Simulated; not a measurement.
## ScS (Fm-3m): phonons and vibrational spectra

Aim: the vibrations of ScS (Fm-3m), their spectra, and whether the structure is stable.

Program: an electronic-structure code. Level of theory: DFT PBEsol, scalar-relativistic, plane waves, PAW; PAW set soft_1. Results are calculated unless marked as measured.

Most raw output is cut from this account.

The database entry behind the starting cell differs from later determinations by our own check (about 0.5 % short, Sc-poor sample), so it need not match the best structure at ambient conditions.

**1. Set-up**

It takes space group Fm-3m (No. 225, cubic). The conventional cell has a = 5.166 Å, b = 5.166 Å, c = 5.166 Å, α = 90.00°, β = 90.00°, γ = 90.00°. Sc has 6 S at 2.58 Å nearest. Nearest to S lie 6 Sc at 2.58 Å. Farther neighbours and most contacts between anions are not listed.

**2. Bringing the structure to rest**

Harmonic phonons are second derivatives at a point where the forces vanish, and they are wanted at zero stress, so atoms and cell are relaxed first.

Input file input.yaml:

```yaml
crystal:
  lattice:
    - [0.0, 2.583, 2.583]
    - [2.583, 0.0, 2.583]
    - [2.583, 2.583, 0.0]
  atoms:
    - { symbol: Sc, position: [0.5, 0.5, 0.5] }
    - { symbol: S, position: [0.0, 0.0, 0.0] }
kpoints:
  mp_grid: { grid: [14, 14, 14] }
hamiltonian:
  xc: pbesol
  pseudopotentials: { kind: paw, paw: { folder: soft_1 }, xc_functional: pbe }
scf:
  occupations: { method: gaussian, width: 0.1 }
output:
  forces: true
  stress: true
  eigenvalues: true
  write_density: true
  write_potential: true
  elf: true
  volumetric_format: npy
relax:
  adjacent_minimum: "off"
  f_tol: 0.005
  max_steps: 80
  cell: { stress_tol: 0.05 }
```

On the command line:

```console
$ dft run input.yaml --threads 4 --pin off --max-ram 10240MiB --backend cpu --events-out ev --progress --plain --runs-dir out
```

Elapsed: 4.8 s, on 4 threads of Intel Xeon Platinum 8259CL at 2.50GHz (Skylake/Cascade Lake), shared host; peak memory 0.45 GiB.

This run has no spin polarisation although its electron count is odd.

The steps of the relaxation:

```
step  energy less that of the first step (eV)  largest force component (eV/Å)  pressure (GPa)  volume (Å³)
   1                                   0.0000                          0.0000           -1.17        34.47
   2                                  -0.0014                          0.0000            0.11        34.06
   3                                  -0.0014                          0.0000            0.00        34.10
  4*                                  -0.0014                          0.0000            0.00        34.10
```

Relaxation steps marked * repeat the geometry before them on a plane-wave basis chosen anew for their cell, so energy and pressure can jump there.

Forces are held to the 48 operations that the run works with; a distortion that breaks them can't arise in this run.

```
conventional cell, symmetrised  before  after  change
                         a (Å)   5.166  5.147  -0.4 %
                         b (Å)   5.166  5.147  -0.4 %
                         c (Å)   5.166  5.147  -0.4 %
              volume (Å³/atom)   17.23  17.05  -1.1 %
```

The relaxed structure:

```xyz
2
Lattice="0.0000 2.5737 2.5737 2.5737 0.0000 2.5737 2.5737 2.5737 0.0000" Properties=species:S:1:pos:R:3 pbc="T T T"
Sc    2.5737    2.5737    2.5737
S     0.0000    0.0000    0.0000
```

This step gave:

- pressure: -0.002366 GPa
- volume per atom: 17.05 Å³
- gap on the k-mesh: 0 eV

Valence density in the ac plane of the conventional cell at fractional y = 0.000, with atoms of Sc and S within 0.2 Å of it. It is the smooth field of the valence electrons, not physical close to the nuclei.

Ten even steps from '0' (0.1 e/Å³) to '9' (8.1 e/Å³), each cell a mean:
```
01000278400010
10000023100001
00000000000000
00000000000000
10000000000000
52000011100014
95100100100038
84000100100027
31000011000002
00000000000000
00000000000000
00000001000000
11000145200001
01000389510010
```
Columns run along a (5.1 Å), rows up along c (5.1 Å), edges of the conventional cell, whose origin can differ from the input's. Atoms in or near the plane, at fractional coordinates: Sc at (0.50, 0.00), Sc at (0.00, 0.50), S at (0.00, 0.00), S at (0.50, 0.50).

Electrostatic potential energy in the ac plane of the conventional cell at fractional y = 0.000, with atoms of Sc and S within 0.2 Å of it. With pseudopotentials it is smooth inside the atoms' cores, unlike the true potential.

Values in eV, 14 rows by 14 columns, each cell a mean:
```
-27 -28  -3   8   1 -20 -40 -43 -31  -7   7   5 -18 -30
-22  -9   7  11   7  -5 -20 -24 -12   2  10  10  -1 -18
  4   8  11  12  11   7   1   0   4   9  12  12  10   5
  6   8  11  13  12  11   8   7   9  12  13  12  10   7
 -9  -2   7  11  11   7  -3  -5   3  10  12   9   2  -7
-35 -22  -2   8   8  -9 -28 -30 -20   3   9   4 -12 -31
-44 -35  -9   6   4 -22 -27 -22 -30  -5   7   0 -24 -43
-43 -31  -7   7   5 -18 -30 -27 -28  -3   8   1 -20 -40
-24 -12   2  10  10  -1 -18 -22  -9   7  11   7  -5 -20
  0   4   9  12  12  10   5   4   8  11  12  11   7   1
  7   9  12  13  12  10   7   6   8  11  13  12  11   8
 -5   3  10  12   9   2  -7  -9  -2   7  11  11   7  -3
-30 -20   3   9   4 -12 -31 -35 -22  -2   8   8  -9 -28
-22 -30  -5   7   0 -24 -43 -44 -35  -9   6   4 -22 -27
```
Columns run along a (5.1 Å; values clipped at the 3rd and 97th percentile), rows up along c (5.1 Å), edges of the conventional cell, whose origin can differ from the input's. Atoms in or near the plane, at fractional coordinates: Sc at (0.50, 0.00), Sc at (0.00, 0.50), S at (0.00, 0.00), S at (0.50, 0.50).

ELF in the ac plane of the conventional cell at fractional y = 0.000, with atoms of Sc and S within 0.2 Å of it. It is the smooth field of the valence electrons, not physical close to the nuclei.

Ten even steps from '_' (0.08) to '@' (0.82), each cell a mean:
```
..##@@++..**++==##--::%%@@--
%%@@@@==__--****++....##@@@@
@@%%**::____......__..++##%%
::::....::==++++++--......::
==::__..**@@@@@@@@%%--__..--
****::::%%@@##++%%@@++..++##
..**==::@@%%..__++@@++..**==
==##--::%%@@--..##@@++..**++
**++....##@@@@%%@@@@==__--**
....__..++##%%@@%%**::____..
++++--......::::::....::==++
@@@@%%--__..--==::__..**@@@@
++%%@@++..++##****::::%%@@##
__++@@++..**==..**==::@@%%..
```
Columns run along a (5.1 Å), rows up along c (5.1 Å), edges of the conventional cell, whose origin can differ from the input's. Atoms in or near the plane, at fractional coordinates: Sc at (0.50, 0.00), Sc at (0.00, 0.50), S at (0.00, 0.00), S at (0.50, 0.50).

In this step the volume went from 17.23 to 17.05 Å³/atom.

**3. Relaxing to small forces for the phonons**

Phonons need a cell at rest on their own settings, so the relaxation is repeated with tight tolerances on forces and stress on the k mesh and occupations of the first response run.

Input file input.yaml:

```yaml
crystal:
  lattice:
    - [0.0, 2.5736801834, 2.5736801834]
    - [2.5736801834, 0.0, 2.5736801834]
    - [2.5736801834, 2.5736801834, 0.0]
  atoms:
    - { symbol: Sc, position: [0.5, 0.5, 0.5] }
    - { symbol: S, position: [0.0, 0.0, 0.0] }
kpoints:
  mp_grid: { grid: [16, 16, 16] }
hamiltonian:
  xc: pbesol
  pseudopotentials: { kind: paw, paw: { folder: soft_1 }, xc_functional: pbe }
scf:
  occupations: { method: methfessel_paxton, width: 0.2 }
output:
  forces: true
  stress: true
  eigenvalues: true
relax:
  adjacent_minimum: "off"
  f_tol: 0.001
  max_steps: 60
  cell: { stress_tol: 0.01 }
```

It took 4.3 s on 4 threads; peak memory 0.47 GiB; 15 s of CPU time.

Little changed from the start: no atom moved by 0.005 Å and no cell edge by 0.1 %.

This step gave:

- pressure: 0.003700 GPa
- volume per atom: 17.04 Å³

The forces vanish by symmetry and the pressure is 0.004 GPa, within the tolerances set. The cell now holds 17.04 Å³/atom.

**4. Zone-centre response**

The zone centre comes first: it holds the modes that light can see, as far as symmetry allows. No field response is asked, since the mesh shows no gap.

input.yaml, the sections that differ from step 3:

```yaml
crystal:
  lattice:
    - [0.0, 2.5732567239, 2.5732567239]
    - [2.5732567239, 0.0, 2.5732567239]
    - [2.5732567239, 2.5732567239, 0.0]
  atoms:
    - { symbol: Sc, position: [0.5, 0.5, 0.5] }
    - { symbol: S, position: [0.0, 0.0, 0.0] }
output:
  eigenvalues: true
phonons:
  method: dfpt
# kpoints, hamiltonian, scf: as in step 3
# relax: removed
```

Run time: 14 s. Hardware: 4 threads; peak memory 0.85 GiB.

This step gave:

| Property | Result |
| --- | --- |
| sum-rule residual before enforcement | 4.32e-5 eV/Å² |
| point group | m-3m |
| highest optical mode at the zone centre (no LO-TO term) | 326.1 cm⁻¹ |
| lowest optical zone-centre mode | 326.1 cm⁻¹ |

Patterns of degenerate modes are one choice out of their space. Modes at Γ, with each element's share of the kinetic energy:

```
mode  frequency (cm⁻¹)  symmetry  Sc %  S %
   1               0.0  acoustic    58   42
   2               0.0  acoustic    58   42
   3               0.0  acoustic    58   42
   4             326.1       T1u    42   58
   5             326.1       T1u    42   58
   6             326.1       T1u    42   58
```

Displacements in mode 6 (326.1 cm⁻¹), the largest set to 1:
```
Sc1  0.00  0.00 -0.71
S2   0.00  0.00  1.00
```

Before it was imposed, the acoustic sum rule was missed by 4.3e-5 eV/Å². Small misses are needed for a sound result but don't prove that mesh and cutoff are converged. The lowest optical mode is real, 326 cm⁻¹.

**5. Phonons on a q mesh**

Stability and thermal properties need the whole zone. Linear response on a 4×4×4 q mesh gives force constants as far as a supercell of that size would.

input.yaml: that of step 4 with these lines changed.

```diff
@@ -19 +19,8 @@
   method: dfpt
+  qmesh: [4, 4, 4]
+  temperatures: { t_max: 1000, t_step: 50 }
+  qpath:
+    path:
+      - [[0.0, 0.0, 0.0], [0.5, 0.0, 0.5], [0.625, 0.25, 0.625]]
+      - [[0.375, 0.375, 0.75], [0.0, 0.0, 0.0], [0.5, 0.5, 0.5], [0.5, 0.25, 0.75], [0.5, 0.0, 0.5]]
+    npoints: 10
```

Run time: 6.4 min. Hardware: 4 threads; peak memory 4.8 GiB.

Numbers from this step:

```
sum-rule residual before enforcement                       : 5.57e-5 eV/Å²
lowest frequency on the path                               : 0 cm⁻¹
highest frequency on the path or at a solved wavevector    : 337.8 cm⁻¹
mean frequency                                             : 227.5 cm⁻¹
Debye temperature (second moment)                          : 455 K
logarithmic mean frequency                                 : 207.5 cm⁻¹
lowest mode on the q mesh (acoustic modes at Γ apart)      : 87.15 cm⁻¹
zero-point energy per atom                                 : 42.31 meV
heat capacity at 300 K                                     : 22.34 J/(mol atoms K)
vibrational entropy at 300 K                               : 26.43 J/(mol atoms K)
edges of the widest gap between branches, on path and mesh : 189.5, 283.8 cm⁻¹
```

Frequencies (cm⁻¹) solved at each irreducible wavevector; negative means imaginary. Frequencies by wavevector, by row:

```csv
q in reciprocal lattice units,star,mode 1,mode 2,mode 3,mode 4,mode 5,mode 6
0 0 0,1,0,0,0,326.1,326.1,326.1
0 0 0.25,8,126.4,126.4,158.5,316.7,316.7,320.8
0 0 -0.5,4,87.2,189.5,189.5,283.8,283.8,321.7
0 0.25 0.25,6,91.3,91.3,182.8,299.8,327.4,327.4
0 0.25 -0.5,24,122.5,151.2,157.7,314.1,315.2,324.5
0 0.25 -0.25,12,119.2,152,179.4,286.5,308.3,327.4
0 -0.5 -0.5,3,115.7,115.7,124.2,325.8,325.8,337.8
0.25 -0.5 -0.25,6,128.7,128.7,152.8,293.6,330.3,330.3
```

Interpolated from a 4×4×4 q mesh. Phonon branches along the path, in cm⁻¹:

```
    point  branch 1  branch 2  branch 3  branch 4  branch 5  branch 6
        Γ         0         0         0       326       326       326
  halfway        91        91       183       300       327       327
        X       116       116       124       326       326       338
  halfway       119       126       133       323       324       336
        U       112       147       152       314       318       332
jump to K       112       147       152       314       318       332
  halfway       108       159       168       298       308       330
        Γ         0         0         0       326       326       326
  halfway       126       126       158       317       317       321
        L        87       190       190       284       284       322
  halfway       119       150       176       295       314       324
        W       129       129       153       294       330       330
  halfway       116       136       136       312       329       335
        X       116       116       124       326       326       338
```

Tetrahedra on a 24×24×24 mesh, mean over bins of 5 cm-1. Interpolated from a 4×4×4 q mesh. The phonon density of states by wavenumber; read off at these points:

```csv
wavenumber (cm⁻¹),phonon density of states (1/cm⁻¹/cell)
2,0
12,3.0e-5
28,2.5e-4
38,5.5e-4
48,9.2e-4
62,0.00177
72,0.00255
82,0.00351
92,0.00534
108,0.0105
118,0.0532
122,0.0557
128,0.0447
142,0.0361
152,0.0378
162,0.0290
178,0.0285
188,0.00588
198,0
212,0
222,0
232,0
248,0
258,0
268,0
278,0
292,0.0328
302,0.0426
312,0.0538
328,0.158
338,0.004
```

The partial phonon density of states has structure finer than the step of the table below, so its rows give means over 10 cm⁻¹, whole bins alone (the curve runs from -10 to 358 cm⁻¹). Peaks (cm⁻¹: height): S 121.8: 0.0152, 325.2: 0.0941; Sc 121.8: 0.0387, 170.3: 0.0338, 327.6: 0.0423.

Phonopy on the run's constants, 19x19x19 mesh, Gaussian sigma 2.6 cm-1. Interpolated from a 4×4×4 q mesh. Partial phonon density of states against wavenumber; means over each step; values in 1/cm⁻¹/cell:

| wavenumber (cm⁻¹) | S | Sc |
| --- | --- | --- |
| 0 | 1.6e-5 | 2.2e-5 |
| 10 | 6.0e-7 | 6.0e-7 |
| 20 | 6.4e-5 | 8.7e-5 |
| 30 | 1.5e-4 | 2.1e-4 |
| 40 | 2.6e-4 | 3.7e-4 |
| 50 | 4.6e-4 | 6.6e-4 |
| 60 | 6.1e-4 | 8.9e-4 |
| 70 | 9.9e-4 | 0.00146 |
| 80 | 0.00132 | 0.00198 |
| 90 | 0.00177 | 0.00317 |
| 100 | 0.00238 | 0.00525 |
| 110 | 0.00536 | 0.0135 |
| 120 | 0.0140 | 0.0361 |
| 130 | 0.0116 | 0.0296 |
| 140 | 0.00993 | 0.0293 |
| 150 | 0.00602 | 0.0305 |
| 160 | 0.00384 | 0.0285 |
| 170 | 0.00246 | 0.0307 |
| 180 | 9.4e-4 | 0.0214 |
| 190 | 8.8e-5 | 0.00408 |
| 200 | 0 | 2.1e-5 |
| 210 | 0 | 0 |
| 220 | 0 | 0 |
| 230 | 0 | 0 |
| 240 | 0 | 0 |
| 250 | 0 | 0 |
| 260 | 0 | 0 |
| 270 | 6.0e-7 | 0 |
| 280 | 0.00224 | 4.6e-5 |
| 290 | 0.0248 | 0.00131 |
| 300 | 0.0408 | 0.00423 |
| 310 | 0.0430 | 0.00794 |
| 320 | 0.0658 | 0.0210 |
| 330 | 0.0584 | 0.0268 |
| 340 | 0.00303 | 0.00112 |
| 350 | 2.5e-6 | 1.0e-6 |

Second derivatives of the energy by pair, one row for each kind of neighbour of each atom listed. Each entry sums the pair over the periodic images of the supercell that the q mesh stands for, and in a polar crystal it holds the long-range dipole part too. Force constants by pair, by row:

```
atom  neighbour  distance (Å)  third of the trace (eV/Å²)  along the pair's line (eV/Å²)
 Sc1     itself             0                       6.299                              –
 Sc1          S         2.573                      -1.149                         -3.254
 Sc1         Sc         3.639                      0.0807                         0.3019
 Sc1          S         4.457                     -0.0545                        -0.1152
 Sc1         Sc         5.147                      0.2421                         0.7701
 Sc1          S         5.754                     -0.0188                        -0.0633
 Sc1         Sc         6.303                     -0.0281                         -0.095
 Sc1         Sc         7.278                     -0.0468                        -0.0735
  S2     itself             0                       9.636                              –
  S2         Sc         2.573                      -1.149                         -3.254
  S2          S         3.639                     -0.1096                        -0.3803
  S2         Sc         4.457                     -0.0545                        -0.1152
  S2          S         5.147                     -0.1331                        -0.4181
  S2         Sc         5.754                     -0.0188                        -0.0633
  S2          S         6.303                     -0.0023                        -0.0025
  S2          S         7.278                       0.006                         0.0305
```

Harmonic thermodynamic functions per atom, from the density of states. Interpolated from a 4×4×4 q mesh. Thermodynamic functions, by row:

| T (K) | F_vib (meV/atom) | S (J/mol-atom/K) | C_V (J/mol-atom/K) |
| --- | --- | --- | --- |
| 0 | 42.31 | 0 | 0 |
| 50 | 42.14 | 1.432 | 4.078 |
| 100 | 40.09 | 6.745 | 11.79 |
| 200 | 27.16 | 17.85 | 19.71 |
| 300 | 4 | 26.43 | 22.34 |
| 400 | -26.94 | 33.02 | 23.42 |
| 500 | -64 | 38.31 | 23.95 |
| 600 | -106 | 42.71 | 24.24 |
| 700 | -152.3 | 46.46 | 24.43 |
| 800 | -202.2 | 49.73 | 24.55 |
| 900 | -255.3 | 52.62 | 24.63 |
| 1000 | -311.2 | 55.22 | 24.69 |

Harmonic mean-square displacement, third of the trace. Interpolated from a 4×4×4 q mesh. Mean square displacements, by row:

```csv
T (K),Sc1 U_eq (Å²),S2 U_eq (Å²)
0,0.00242,0.00224
100,0.00331,0.00277
300,0.0078,0.00568
600,0.01516,0.01076
```

Symmetry leaves 8 wavevectors to solve. The lowest mode among them, the acoustic zeros apart, lies at q = (0, 0, -0.5) and is real, 87.2 cm⁻¹.

**6. Another isotope**

An isotope changes the mass and not the force constants, so no new electronic calculation is needed; the shifts show which modes move this element.

The same force constants with the mass of S changed from 32.060 to 33.968 u (phonopy, no LO-TO term). Both lists are sorted by frequency; levels can cross, so a row need not hold one and the same mode. Modes under 3 cm⁻¹ are left out. Isotope shifts, by row:

| q | rank | natural mass (cm⁻¹) | changed mass (cm⁻¹) |
| --- | --- | --- | --- |
| 0 0 0 | 4 | 326.1 | 320.8 |
| 0 0 0 | 5 | 326.1 | 320.8 |
| 0 0 0 | 6 | 326.1 | 320.8 |
| 0 0 0.25 | 1 | 126.4 | 125.3 |
| 0 0 0.25 | 2 | 126.4 | 125.3 |
| 0 0 0.25 | 3 | 158.5 | 157.3 |
| 0 0 0.25 | 4 | 316.7 | 310.5 |
| 0 0 0.25 | 5 | 316.7 | 310.5 |
| 0 0 0.25 | 6 | 320.8 | 314 |
| 0 0 -0.5 | 1 | 87.15 | 87.15 |
| 0 0 -0.5 | 2 | 189.5 | 189.5 |
| 0 0 -0.5 | 3 | 189.5 | 189.5 |
| 0 0 -0.5 | 4 | 283.8 | 275.7 |
| 0 0 -0.5 | 5 | 283.8 | 275.7 |
| 0 0 -0.5 | 6 | 321.7 | 312.6 |
| 0 0.25 0.25 | 1 | 91.29 | 90.21 |
| 0 0.25 0.25 | 2 | 91.29 | 90.21 |
| 0 0.25 0.25 | 3 | 182.8 | 182.8 |
| 0 0.25 0.25 | 4 | 299.8 | 291.3 |
| 0 0.25 0.25 | 5 | 327.4 | 321.9 |
| 0 0.25 0.25 | 6 | 327.4 | 321.9 |

A mode of this element alone would shift by -2.85 %. The highest zone-centre frequency without the field goes from 326.1 to 320.8 cm⁻¹ (-1.7 %). The product of the frequency ratios over all optical modes at Γ is 0.951; the product rule, (m/m′)^(3k/2) (M′/M)^(3/2) with k = 1 such atoms and M the mass of the cell, gives 0.951.

**7. Results**

| Quantity | Value |
| --- | --- |
| space group after relaxation (within 0.01 Å) | Fm-3m |
| volume per atom | 17.0 Å³ |
| electronic character | no gap on this mesh |
| highest optical mode at the zone centre (no LO-TO term) | 326 cm⁻¹ |
| lowest optical zone-centre mode | 326 cm⁻¹ |
| lowest mode on the q mesh (acoustic modes at Γ apart) | 87.2 cm⁻¹ |
| highest frequency on the path or at a solved wavevector | 338 cm⁻¹ |
| zero-point energy per atom | 42.3 meV |
| heat capacity at 300 K | 22.3 J/(mol atoms K) |
| vibrational entropy at 300 K | 26.4 J/(mol atoms K) |
| Debye temperature (second moment) | 455 K |
| imaginary modes on the 4×4×4 q mesh | none |

The structure is a minimum as far as tested: no mode is imaginary at the 8 irreducible wavevectors of the 4×4×4 mesh, and the softest away from the acoustic zeros lies at 87 cm⁻¹. The optical modes at Γ form one degenerate level at 326 cm⁻¹. On the path and the mesh, the widest gap between branches runs from 190 to 284 cm⁻¹. With no gap, or one that is small against the smearing, the frequencies hang on the k mesh and the smearing, most of all near Kohn anomalies. The phonon runs are without spin polarisation, although the cell has an odd electron count. The PAW files were made for PBE and serve the other functionals too. These are harmonic frequencies at zero temperature: anharmonic shifts, linewidths and thermal expansion are left out.

[Logs are printed without paths, hosts, clocks, repeated set-up lines and the standing remarks that a program may print on its own settings, such as how far it seeks lower states.]

[Hosts, paths, dates, database ids (printed as entryN), source tags and the programs' standing remarks are cut or masked in the printed files.]
